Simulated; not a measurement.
**Angle-resolved view of monolayer MgIn2Se4**

How far below the vacuum do the levels of monolayer MgIn2Se4 lie, and where along the normal do they sit?

Calculated with an electronic-structure code; DFT, PBEsol, plane-wave PAW, default files, scalar-relativistic, in the first sound run; inputs show where later runs differ.

### 1. The starting structure

The structure is trigonal, space group R-3m (No. 166). The conventional cell has a = 4.092 Å, b = 4.092 Å, c = 40.482 Å, α = 90.00°, β = 90.00°, γ = 120.00°. Nearest to In lie 4 Se at 2.50 to 2.65 Å. Nearest to Se lie 1 In at 2.50 Å and 3 Mg at 2.72 Å. Nearest to Se lie 3 In at 2.65 Å. Mg has 6 Se at 2.72 Å nearest. Farther neighbours and most contacts between anions are not listed.

### 2. The crystal that the slab is cut from

The crystal itself, as given and without relaxation, is the reference for what the surface changes.

File input.yaml:

```yaml
crystal:
  lattice:
    - [2.0459641, 1.1812379239, 13.4939799145]
    - [-2.0459641, 1.1812379239, 13.4939799145]
    - [0.0, -2.3624758478, 13.4939799145]
  atoms:
    - { symbol: In, position: [0.23800789, 0.23800789, 0.23800789] }
    - { symbol: In, position: [0.76199211, 0.76199211, 0.76199211] }
    - { symbol: Se, position: [0.29988641, 0.29988641, 0.29988641] }
    - { symbol: Se, position: [0.1251828, 0.1251828, 0.1251828] }
    - { symbol: Se, position: [0.70011359, 0.70011359, 0.70011359] }
    - { symbol: Se, position: [0.8748172, 0.8748172, 0.8748172] }
    - { symbol: Mg, position: [0.0, 0.0, 0.0] }
kpoints:
  mp_grid: { grid: [6, 6, 6] }
scf:
  occupations: { method: fermi_dirac, width: 0.02 }
  n_extra_bands: 4
hamiltonian:
  xc: pbesol
  pseudopotentials: { kind: paw }
output:
  forces: true
  stress: true
```

Command:

```
dft run input.yaml --threads 4 --pin off --max-ram 8192MiB --backend cpu --events-out ev --progress --plain --runs-dir out
```

Numbers of over 12 decimals in the logs are rounded to 6 here.

Log:

```text
basis.fft_grid_basis auto: the FFT boxes are laid along the combinations [[1, 0, -1], [0, 1, -1], [0, 0, 1]] of the cell's own vectors, 4.092, 4.092 and 13.699 Å long. The dense box has 30×30×96 points. Along the cell's own vectors, as sized, it would have 96×96×96, 10.24 times as many. Of the 12 symmetry operations that the crystal satisfies within crystal.symmetry.tolerance (time reversal apart; of a slab, those th [...]
scf.n_extra_bands = 4 over 50 filled bands (N_el = 100.0): the run solves 54 bands
Engine: dft, aarch64-unknown-linux-gnu
Pseudopotentials: kind: paw
Pseudopotential: In, paw, valence charge 13, recommended cutoff 420 eV (normal), In.paw
Pseudopotential: Se, paw, valence charge 16, recommended cutoff 420 eV (normal), Se.paw
Pseudopotential: Mg, paw, valence charge 10, recommended cutoff 420 eV (normal), Mg.paw
Functional definition: PBEsol
  exchange = pbesol_x
  correlation = pbesol_c
Crystal: 7 atoms, lattice volume = 195.671 Å³
Basis set: ecut = 420 eV, 3795 PW (Γ), FFT grids on a1−a3, a2−a3, a3, exchange–correlation on 60×60×192 points (8 copies of the dense FFT grid, shifted against one another)
Bands: 54, of which v1, the nominal top of the filled ones, is band 50 counted from 1 (49 counted from 0)
Symmetry: 12 space group operations
Space group: R-3m (ITA 166), of the structure as read, at distance tolerance 5.8e-5 Å
k-points: 32 of 216
Non-local potential: In, projectors of the file, l = 0: 2, l = 1: 2, l = 2: 2, l = 3: 2
Non-local potential: Se, projectors of the file, l = 0: 2, l = 1: 2, l = 2: 3, l = 3: 1
Non-local potential: Mg, projectors of the file, l = 0: 3, l = 1: 2, l = 2: 1
PAW form: soft (Blöchl's): semilocal exchange-correlation on the pseudo side does not see the compensation charge
PAW frozen core: In, regenerated for the run's functional, and the local potential with it (the file was generated under x = pbe(κ = 0.804, μ = 0.219515), c = pbe(β = 0.066725))
PAW frozen core: Se, regenerated for the run's functional, and the local potential with it (the file was generated under x = pbe(κ = 0.804, μ = 0.219515), c = pbe(β = 0.066725))
PAW frozen core: Mg, regenerated for the run's functional, and the local potential with it (the file was generated under x = pbe(κ = 0.804, μ = 0.219515), c = pbe(β = 0.066725))
PAW one-centre angular grid: In, 590 points (default); XC on 64 Gauss nodes
PAW one-centre angular grid: Se, 590 points (default); XC on 64 Gauss nodes
PAW one-centre angular grid: Mg, 110 points (default); XC on 64 Gauss nodes
Initial density: superposition of atomic densities (neutral atoms: chi_scale 0, normalization atom), corrected by the library's trained network
Initial wavefunctions: pseudopotential atomic-orbital guess
Functional: x = pbesol(κ = 0.804, μ = 0.123457), c = pbesol(β = 0.046)
SCF iter   1: F=—  HF=-34664.729228 eV  |F-HF|=—  |Δ(HF+E_count)|=         —  Δρ=2.99e-3  dr2=2.31e-2  ethr=1.77e-3  ⟨swp⟩=6.4  Hψ=6752  notcnv=0
preconditioner: auto → Resta (q_TF=auto, 2.440 Å⁻¹)  ε∞=3.8  [insulator: Δε(μ)=0.319 eV  Ē_g=11.421 eV  σ=0.020 eV  W_gap=1.00  n_scr=52 (ndim 8)  ℏωp=19.1 eV  f_vac=0.119  D(μ)=0.00/eV (n_scr^D=0)  ε∞_Penn≈3.8]
SCF iter   2: F=—  HF=-34664.722840 eV  |F-HF|=—  |Δ(HF+E_count)|=   6.39e-3  Δρ=1.29e-3  dr2=3.79e-3  ethr=2.31e-5  ⟨swp⟩=2.9  Hψ=3571  notcnv=0
SCF iter   3: F=—  HF=-34664.722315 eV  |F-HF|=—  |Δ(HF+E_count)|=   5.25e-4  Δρ=4.58e-4  dr2=6.12e-4  ethr=3.79e-6  ⟨swp⟩=2.0  Hψ=2597  notcnv=0
SCF iter   4: F=—  HF=-34664.722356 eV  |F-HF|=—  |Δ(HF+E_count)|=   4.13e-5  Δρ=1.63e-4  dr2=8.83e-5  ethr=6.12e-7  ⟨swp⟩=2.0  Hψ=2153  notcnv=0
SCF iter   5: F=—  HF=-34664.722441 eV  |F-HF|=—  |Δ(HF+E_count)|=   8.48e-5  Δρ=5.70e-5  dr2=1.27e-5  ethr=8.83e-8  ⟨swp⟩=2.1  Hψ=2940  notcnv=0
SCF iter   6: F=—  HF=-34664.722446 eV  |F-HF|=—  |Δ(HF+E_count)|=   5.15e-6  Δρ=2.22e-5  dr2=1.61e-6  ethr=1.27e-8  ⟨swp⟩=2.0  Hψ=2977  notcnv=0
SCF iter   7: F=—  HF=-34664.722448 eV  |F-HF|=—  |Δ(HF+E_count)|=   2.29e-6  Δρ=7.16e-6  dr2=1.72e-7  ethr=1.61e-9  ⟨swp⟩=2.0  Hψ=2241  notcnv=0
SCF iter   8: F=-34664.722449 eV  HF=-34664.722449 eV  |F-HF|=3.47e-8  |Δ(HF+E_count)|=   3.42e-7  Δρ=2.03e-6  dr2=1.50e-8  ethr=1.00e-10  ⟨swp⟩=4.0  Hψ=5877  notcnv=0
SCF 1 converged in 8 iterations: F = -34664.722449 eV  dr2 = 1.50e-8
  greatest PAW one-centre occupation: 1.000 electrons in one spin orbital (limit 2), on the Mg atom at site 6 (counted from 0), in its partial waves of l = 0
SCF converged after 8 iterations
Free energy (F): -34664.722449 eV
Harris-Foulkes:  -34664.722449 eV  (|F-HF|=3.47e-8)
Internal energy: -34664.722441 eV  (E = F + TS)
E sigma→0 (E₀):  -34664.722445 eV
Entropy (-TS):   -0.000008 eV (-0.001 meV/atom)
Fermi energy:    6.377692 eV
--- Per-component energies (eV) ---
  E_band       = -2101.590935
  E_kinetic    = 1037.188294
  E_local      = -15279.585718  (includes V_loc(G=0)·N_el)
  E_nonlocal   = -1537.511927
  E_hartree    = 7035.284044
  E_xc         = -867.902957
  E_vxc        = -628.055049  (∫ρ·V_xc dr)
  E_paw        = -15922.747792  (= ΣΔE_a)
  E_vpaw       = 235.804561  (= ΣTr[D̂ρ^β])
  E_aug_tail   = -0.002373  (compensation charges beyond the density's cutoff)
  E_ewald      = -9134.008481
  E_core_change = 4.564469  (= ΣΔE_core)
  E_smearing   = -0.000008  (= −TS)
  E_closure    = -0.000000  (closes the sum)
  Σ components = -34664.722449   (vs F -34664.722449, Δ=0.00e0)
--- Forces (eV/Å), atoms counted from 1 ---
  atom   1  In     0.00000000     0.00000000    -0.00172225
  atom   2  In     0.00000000    -0.00000000     0.00172225
  atom   3  Se     0.00000000     0.00000000     0.16152448
  atom   4  Se     0.00000000     0.00000000     0.01925570
  atom   5  Se     0.00000000    -0.00000000    -0.16152448
  atom   6  Se     0.00000000    -0.00000000    -0.01925570
  atom   7  Mg    -0.00000000     0.00000000     0.00000000
  max |Σ_I F_I| component: 1.73e-17 eV/Å
--- Stress (GPa, compression-positive) ---
       -0.762047       0.000000      -0.000000
        0.000000      -0.762047      -0.000000
       -0.000000      -0.000000      -0.559383
  P = ⅓ Tr σ = -0.6945 GPa (-6.945 kbar)
```

Run time: 4.4 s. Hardware: 4 threads of Arm Neoverse V1, shared host; peak memory 0.72 GiB; 17 s of CPU time.

The column dr2 measures how far the density is from self-consistency, as an energy; F and HF (Harris–Foulkes) agree once it is small.

Numbers from this step:

```yaml
free_energy: -34664.7224 eV
fermi_energy: 6.378 eV
gap_by_band_count: 0.3139 eV
symmetry_operations: 12
pressure: -0.6945 GPa
```

The largest force, 0.16 eV/Å, shows that the atoms would still move at this level, mesh and basis.

### 3. Relaxing the atoms

System of this step: MgIn2Se4. The cell holds 7 atoms: 4 Se, 2 In and 1 Mg. Its edges and angles: a = 4.092 Å, b = 4.092 Å, c = 25.135 Å, α = 90.0°, β = 90.0°, γ = 120.0°. It derives from MgIn2Se4. How the cell was made: sheets cut from a layered crystal; 1 sheet. Regions: L1, 1 atom (1 Se); L2, 1 atom (1 In); L3, 1 atom (1 Se); in, 2 atoms (1 Mg and 1 Se); rest, 2 atoms (1 In and 1 Se). Vacuum lies along c.

Levels and vacuum steps follow bond lengths, so the atoms are relaxed first. A dispersion term is on.

File input.yaml:

```yaml
crystal:
  lattice:
    - [4.0919282, 0.0, 0.0]
    - [-2.0459641, 3.543713772, 0.0]
    - [0.0, 0.0, 25.135285133]
  atoms:
    - { symbol: Se, position: [0.666666667, 0.333333333, 0.701614684] }
    - { symbol: In, position: [0.333333333, 0.666666667, 0.653527554] }
    - { symbol: Se, position: [0.333333333, 0.666666667, 0.55386835] }
    - { symbol: Mg, position: [0.666666667, 0.333333333, 0.5] }
    - { symbol: Se, position: [0.0, 0.0, 0.44613165] }
    - { symbol: In, position: [0.0, 0.0, 0.346472446] }
    - { symbol: Se, position: [0.666666667, 0.333333333, 0.298385316] }
kpoints:
  mp_grid: { grid: [6, 6, 1] }
scf:
  occupations: { method: fermi_dirac, width: 0.02 }
  n_extra_bands: 8
hamiltonian:
  xc: pbesol
  pseudopotentials: { kind: paw }
  dispersion: d3bj
output:
  forces: true
  write_potential: true
  volumetric_format: []
relax:
  f_tol: 0.03
  max_steps: 45
```

Log:

```text
[...]
Crystal: 7 atoms, lattice volume = 364.477 Å³
Basis set: ecut = 420 eV, 7093 PW (Γ), exchange–correlation on 60×60×360 points (8 copies of the dense FFT grid, shifted against one another)
Bands: 58, of which v1, the nominal top of the filled ones, is band 50 counted from 1 (49 counted from 0)
Symmetry: 12 space group operations
[...]
k-points: 7 of 36
[...]
SCF iter   1: F=—  HF=-34666.348060 eV  |F-HF|=—  |Δ(HF+E_count)|=         —  Δρ=2.43e-3  dr2=4.46e-2  ethr=1.77e-3  ⟨swp⟩=8.7  Hψ=1631  notcnv=0
[...]
SCF iter   6: F=-34666.336265 eV  HF=-34666.336264 eV  |F-HF|=1.09e-6  |Δ(HF+E_count)|=   1.84e-5  Δρ=2.18e-5  dr2=1.87e-6  ethr=2.25e-8  ⟨swp⟩=11.0  Hψ=3768  notcnv=0
SCF 1 converged in 6 iterations: F = -34666.336265 eV  dr2 = 1.87e-6
[...]
relax step   1: F+E_penalty+E_count = -34666.33626505 eV  Δ(F+E_penalty+E_count) = +0.000e0 eV  max|allowed force component| = 1.732e-1 eV/Å  Δτ_max = 0.0000 Å  (6 SCF iters, dr2 threshold 2.25e-5 eV, accepted)
[...]
iter 1 solved again at ethr=1.66e-4 eV; its pass at ethr=3.10e-3 eV (dr2=1.66e-1 eV) is discarded
[...]
SCF iter   7: F=-34666.304545 eV  HF=-34666.304545 eV  |F-HF|=1.45e-7  |Δ(HF+E_count)|=   4.07e-6  Δρ=5.79e-6  dr2=1.56e-7  ethr=1.88e-9  ⟨swp⟩=10.1  Hψ=3520  notcnv=0
SCF 2 converged in 7 iterations: F = -34666.304545 eV  dr2 = 1.56e-7
relax step   2: F+E_penalty+E_count = -34666.30454520 eV  Δ(F+E_penalty+E_count) = +3.172e-2 eV  max|allowed force component| = 4.157e-1 eV/Å  Δτ_max = 0.1890 Å  (7 SCF iters, dr2 threshold 1.88e-6 eV, rejected (line search))
SCF iter   1: F=—  HF=-34666.370656 eV  |F-HF|=—  |Δ(HF+E_count)|=         —  Δρ=4.26e-3  dr2=5.37e-2  ethr=5.68e-4  ⟨swp⟩=5.4  Hψ=1107  notcnv=0  defer=7
[...]
SCF iter   7: F=-34666.357688 eV  HF=-34666.357688 eV  |F-HF|=1.76e-8  |Δ(HF+E_count)|=   8.88e-7  Δρ=3.21e-6  dr2=5.09e-8  ethr=1.00e-10  ⟨swp⟩=8.0  Hψ=2965  notcnv=0
SCF 3 converged in 7 iterations: F = -34666.357688 eV  dr2 = 5.09e-8
relax step   3: F+E_penalty+E_count = -34666.35768848 eV  Δ(F+E_penalty+E_count) = -2.142e-2 eV  max|allowed force component| = 1.325e-2 eV/Å  Δτ_max = 0.0805 Å  (7 SCF iters, accepted)
NSCF: frozen V_eff on 7 k-points
the band table was solved once a step of the walk had ended and its energy, with any forces and stress, was formed, with the checks that follow a solve (2113 applications of the Hamiltonian). They found nothing against the state; the energy, forces and stress were not computed again (output.eigenvalues in the input reference)
WARN: The output density's exchange-correlation potential varies sharply where the density is thin. Do not read a vacuum level from v_tot or v_xc, or from such a field of the output density. On a cell that repeats whose density bears no net charge and no dipole along the vacuum's axis use v_es (v_loc + v_h of the components); under efield.dipole_correction with no amplitude use v_es + v_field, which holds any externa [...]
SCF converged after 7 iterations
Free energy (F): -34666.357688 eV
[...]
Internal energy: -34666.357688 eV  (E = F + TS)
E sigma→0 (E₀):  -34666.357688 eV
Fermi energy:    1.212458 eV
[...]
--- Forces (eV/Å), atoms counted from 1 ---
  atom   1  Se    -0.00000000    -0.00000000     0.00424488
  atom   2  In     0.00000000     0.00000000    -0.00896095
  atom   3  Se     0.00000000     0.00000000     0.01325152
  atom   4  Mg     0.00000000     0.00000000     0.00000000
  atom   5  Se    -0.00000000    -0.00000000    -0.01325152
  atom   6  In    -0.00000000    -0.00000000     0.00896095
  atom   7  Se    -0.00000000     0.00000000    -0.00424488
  max |Σ_I F_I| component: 9.25e-18 eV/Å
--- Band table (eV; the first three rows and the last of 7) ---
  k-point 0: bands = [... 46 lower, 0.2272, 0.2272, 0.7967, 0.7967, 1.5732, 1.9355, 4.1799, 5.0663, ... 4 higher]
  k-point 1: bands = [... 46 lower, -0.0598, -0.0488, 0.1703, 0.8130, 2.5649, 2.9045, 4.6102, 4.8829, ... 4 higher]
  k-point 2: bands = [... 46 lower, -0.5887, -0.4744, -0.3302, 0.7000, 2.7377, 3.0594, 3.8664, 4.3236, ... 4 higher]
  k-point 6: bands = [... 46 lower, -1.0947, -0.4794, -0.4794, -0.3897, 3.6448, 3.6448, 4.5885, 4.5885, ... 4 higher]
--- Relaxed structure (3 steps of the walk, 2 accepted, 0 SCFs on fresh bases) ---
  F+E_penalty+E_count = -34666.35768848 eV   max|allowed force component| = 1.325e-2 eV/Å
  atoms:
    - { symbol: Se, position: [0.666667, 0.333333, 0.698411] }
    - { symbol: In, position: [0.333333, 0.666667, 0.650764] }
    - { symbol: Se, position: [0.333333, 0.666667, 0.551532] }
    - { symbol: Mg, position: [0.666667, 0.333333, 0.500000] }
    - { symbol: Se, position: [-5.916959492013051e-17, -2.053382814770796e-17, 0.448468] }
    - { symbol: In, position: [-5.911352932548143e-17, -2.042169695840979e-17, 0.349236] }
    - { symbol: Se, position: [0.666667, 0.333333, 0.301589] }
```

Wall time 7.3 s (4 threads); peak memory 0.88 GiB.

Relaxation path:

| step | energy less that of the first step (eV) | largest force component (eV/Å) |
| --- | --- | --- |
| 1 | 0.0000 | 0.1732 |
| 2 | 0.0317 | 0.4157 |
| 3 | -0.0214 | 0.0133 |

Relaxation step 2 was tried and not accepted.

Forces are held to the 12 operations that the run works with; a distortion that breaks them can't arise in this run.

The atoms that moved most (Å):

| atom | dx | dy | dz | length |
| --- | --- | --- | --- | --- |
| Se1 | 0.000 | 0.000 | -0.081 | 0.081 |
| Se7 | 0.000 | 0.000 | 0.081 | 0.081 |
| In2 | 0.000 | 0.000 | -0.069 | 0.069 |
| In6 | 0.000 | 0.000 | 0.069 | 0.069 |
| Se3 | 0.000 | 0.000 | -0.059 | 0.059 |
| Se5 | 0.000 | 0.000 | 0.059 | 0.059 |

The relaxed structure:

```cif
data_structure
_symmetry_space_group_name_H-M 'P 1'
_symmetry_Int_Tables_number 1
_cell_length_a 4.0919
_cell_length_b 4.0919
_cell_length_c 25.1353
_cell_angle_alpha 90.000
_cell_angle_beta 90.000
_cell_angle_gamma 120.000
_cell_volume 364.48
loop_
_atom_site_label
_atom_site_type_symbol
_atom_site_fract_x
_atom_site_fract_y
_atom_site_fract_z
_atom_site_occupancy
Se1 Se 0.66667 0.33333 0.69841 1
In2 In 0.33333 0.66667 0.65076 1
Se3 Se 0.33333 0.66667 0.55153 1
Mg4 Mg 0.66667 0.33333 0.50000 1
Se5 Se 0.00000 0.00000 0.44847 1
In6 In 0.00000 0.00000 0.34924 1
Se7 Se 0.66667 0.33333 0.30159 1
```

This step gave:

| Property | Result |
| --- | --- |
| free energy | -34666.3577 eV |
| Fermi energy | 1.212 eV |
| gap on the k-mesh | 0.7602 eV |
| ionisation potential, upper face | 5.374 eV |
| upper vacuum level less the lowest empty level (Kohn–Sham affinity) | 4.614 eV |
| ionisation potential, lower face | 5.374 eV |

The relaxation ends 3.1 meV an atom lower, with a largest force component of 0.013 eV/Å.

### 4. Layer-resolved bands, DOS and potential

The main run: bands along the zone's path, the projected DOS and the planar potential.

File input.yaml:

```yaml
crystal:
  lattice:
    - [4.0919282002, 0.0, 0.0]
    - [-2.0459641001, 3.5437137718, 0.0]
    - [0.0, 0.0, 25.135285133]
  atoms:
    - { symbol: Se, position: [0.6666666667, 0.3333333333, 0.6984105407] }
    - { symbol: In, position: [0.3333333333, 0.6666666667, 0.6507639975] }
    - { symbol: Se, position: [0.3333333333, 0.6666666667, 0.5515319749] }
    - { symbol: Mg, position: [0.6666666667, 0.3333333333, 0.5] }
    - { symbol: Se, position: [0.0, 0.0, 0.4484680251] }
    - { symbol: In, position: [0.0, 0.0, 0.3492360025] }
    - { symbol: Se, position: [0.6666666667, 0.3333333333, 0.3015894593] }
kpoints:
  mp_grid: { grid: [6, 6, 1] }
scf:
  occupations: { method: fermi_dirac, width: 0.02 }
  n_extra_bands: 8
hamiltonian:
  xc: pbesol
  pseudopotentials: { kind: paw }
output:
  forces: true
  write_potential: true
  volumetric_format: []
  efg: { contact_densities: true }
  dos:
    projected: true
    de: 0.05
    e_range: [-30, 12]
    method: { smearing: { sigma: 0.12, scheme: gaussian } }
  eigenstates:
    kpoints:
      - [0.33333333, 0.33333333, 0.0]
      - [0.31666667, 0.31666667, 0.0]
      - [0.3, 0.3, 0.0]
      - [0.28333333, 0.28333333, 0.0]
      - [0.26666667, 0.26666667, 0.0]
      - [0.25, 0.25, 0.0]
      # [... 40 more points ...]
      - [0.36666667, 0.26666667, 0.0]
      - [0.35, 0.3, 0.0]
    e_range: [-8.0, 6.0]
    unfold:
      supercell_matrix: [[1, 0, 0], [0, 1, 0], [0, 0, 1]]
      layers:
        axis: 3
        edges: [0.139246, 0.396302, 0.451042, 0.548958, 0.603698, 0.860754]
```

Log:

```text
[...]
In: output.efg is read without spin–orbit coupling, which moves field gradients at and beside such atoms by some per cent and up to a factor of two; PAW files take it under magnetization.noncollinear and magnetization.spin_orbit
[...]
Crystal: 7 atoms, lattice volume = 364.477 Å³
Basis set: ecut = 420 eV, 7093 PW (Γ), exchange–correlation on 60×60×360 points (8 copies of the dense FFT grid, shifted against one another)
Bands: 58, of which v1, the nominal top of the filled ones, is band 50 counted from 1 (49 counted from 0)
Symmetry: 12 space group operations
[...]
k-points: 7 of 36
[...]
SCF iter   1: F=—  HF=-34664.687655 eV  |F-HF|=—  |Δ(HF+E_count)|=         —  Δρ=2.49e-3  dr2=4.86e-2  ethr=1.77e-3  ⟨swp⟩=8.6  Hψ=1599  notcnv=0
[...]
SCF iter   8: F=-34664.675234 eV  HF=-34664.675234 eV  |F-HF|=1.09e-8  |Δ(HF+E_count)|=   1.64e-7  Δρ=1.42e-6  dr2=1.17e-8  ethr=1.00e-10  ⟨swp⟩=17.9  Hψ=2990  notcnv=0
SCF 1 converged in 8 iterations: F = -34664.675234 eV  dr2 = 1.17e-8
[...]
SCF converged after 8 iterations
Free energy (F): -34664.675234 eV
[...]
Internal energy: -34664.675234 eV  (E = F + TS)
E sigma→0 (E₀):  -34664.675234 eV
Fermi energy:    1.212484 eV
[...]
--- Forces (eV/Å), atoms counted from 1 ---
  atom   1  Se     0.00000000    -0.00000000     0.07405263
  atom   2  In     0.00000000     0.00000000     0.05794736
  atom   3  Se     0.00000000     0.00000000     0.03244449
  atom   4  Mg     0.00000000    -0.00000000     0.00000000
  atom   5  Se     0.00000000    -0.00000000    -0.03244449
  atom   6  In    -0.00000000    -0.00000000    -0.05794736
  atom   7  Se     0.00000000     0.00000000    -0.07405263
  max |Σ_I F_I| component: 1.39e-17 eV/Å
--- PAW observables at the nuclei: V_zz in 10²¹ V/m², potentials from the cell's mean, atoms counted from 1 ---
  atom   1  Se V_zz =   -12.686124   η = 0.0000   by run symmetry: allowed
            electrostatic potential = -4702.398797 V   contact ρ = 262401.348313 e/Å³
  atom   2  In V_zz =   -10.452263   η = 0.0000   by run symmetry: allowed
            electrostatic potential = -7928.469028 V   contact ρ = 1131349.027609 e/Å³
  atom   3  Se V_zz =   +28.430596   η = 0.0000   by run symmetry: allowed
            electrostatic potential = -4703.455283 V   contact ρ = 262393.658757 e/Å³
  atom   4  Mg V_zz =    +0.371598   η = 0.0000   by run symmetry: allowed
            electrostatic potential = -1095.435900 V   contact ρ = 7762.707706 e/Å³
  atom   5  Se V_zz =   +28.430596   η = 0.0000   by run symmetry: allowed
            electrostatic potential = -4703.455283 V   contact ρ = 262393.658757 e/Å³
  atom   6  In V_zz =   -10.452263   η = 0.0000   by run symmetry: allowed
            electrostatic potential = -7928.469028 V   contact ρ = 1131349.027609 e/Å³
  atom   7  Se V_zz =   -12.686124   η = 0.0000   by run symmetry: allowed
            electrostatic potential = -4702.398797 V   contact ρ = 262401.348313 e/Å³
--- Band table (eV; the first three rows and the last of 7) ---
  k-point 0: bands = [... 46 lower, 0.2273, 0.2273, 0.7967, 0.7967, 1.5732, 1.9355, 4.1799, 5.0663, ... 4 higher]
  k-point 1: bands = [... 46 lower, -0.0598, -0.0488, 0.1704, 0.8131, 2.5649, 2.9045, 4.6102, 4.8829, ... 4 higher]
  k-point 2: bands = [... 46 lower, -0.5887, -0.4744, -0.3301, 0.7001, 2.7377, 3.0594, 3.8663, 4.3236, ... 4 higher]
  k-point 6: bands = [... 46 lower, -1.0947, -0.4794, -0.4794, -0.3896, 3.6448, 3.6448, 4.5885, 4.5885, ... 4 higher]
```

Elapsed: 16 s, on 4 threads; peak memory 1.1 GiB; 60 s of CPU time.

This step gave:

| Quantity | Value |
| --- | --- |
| free energy | -34664.6752 eV |
| zero of energy | valence-band maximum |
| share of occupied states in no projected shell | 0.0056 of the occupied states in the window |

[end of part 1 of 4]

[Logs are printed without paths, hosts, clocks, repeated set-up lines and the standing remarks that a program may print on its own settings, such as how far it seeks lower states.]

[Hosts, paths, dates, database ids (printed as entryN), source tags and the programs' standing remarks are cut or masked in the printed files.]

[Maps of the electrostatic potential energy from the program leave out the sawtooth potential of an applied field or a dipole correction, so their vacuum need not be flat; work functions include it.]
